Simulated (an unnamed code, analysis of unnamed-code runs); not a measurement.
Entries from a set of simulations; values are calculated unless marked as measured.

**Migration in CsBr (Pm-3m): V_Br hop (4.4 Å), charge +1**

The cell holds 31 atoms: 16 Cs and 15 Br. Its edges and angles: a = 12.407 Å, b = 12.407 Å, c = 12.407 Å, α = 60.0°, β = 60.0°, γ = 60.0°. It derives from CsBr (space group Pm-3m). Nearest the centre at fractional (0.500, 0.250, 0.250): Br18 at 1.98 Å, Cs20 at 3.23 Å, Cs24 at 3.24 Å, Cs2 at 3.24 Å, Cs17 at 3.24 Å, Br27 at 4.70 Å, Br11 at 4.71 Å, Br7 at 4.71 Å. The cell carries charge +1.

```
method                                  : plane-wave PAW DFT, PBE; relaxation of all atoms of a defect supercell at fixed charge in a uniform background (and 2 further levels or steps)
program                                 : unnamed code
settings of one run                     : cutoff 420 eV, 1×1×1 k-mesh, hop length ideal 4.38647 Å
cost                                    : 4 runs, 4.2 min in all on 4 threads of Arm Neoverse V1, shared host (the runs of this entry)
notes                                   : The cell carries charge +1 in a uniform background. One k-point samples the zone, so gaps and level spacings can miss the band edges. What this leaves open: sampling at the zone centre alone can move energies of charged and open-shell states by tenths of an eV or more in cells of this size; spin–orbit coupling, which can matter with heavy atoms, is left out.
barrier forward                         : 0.29 eV
barrier backward                        : 0.29 eV
end less start                          : 0.00 eV
hop length                              : 3.95 Å
band iterations, as the log counts them : 4
saddle search from image 3              : 0.28 eV
```

The top of the band lies 0.29 eV above the start and 0.29 eV above the end, which are alike in energy and neighbours. With an assumed prefactor of 1e13 per second it gives one hop a second along this one path at about 110 K; whether such hops link up through the crystal wasn't checked.

[Logs are printed without paths, hosts, clocks, repeated set-up lines and the standing remarks that a program may print on its own settings, such as how far it seeks lower states.]

[Hosts, paths, dates, database ids (printed as entryN), source tags and the programs' standing remarks are cut or masked in the printed files.]
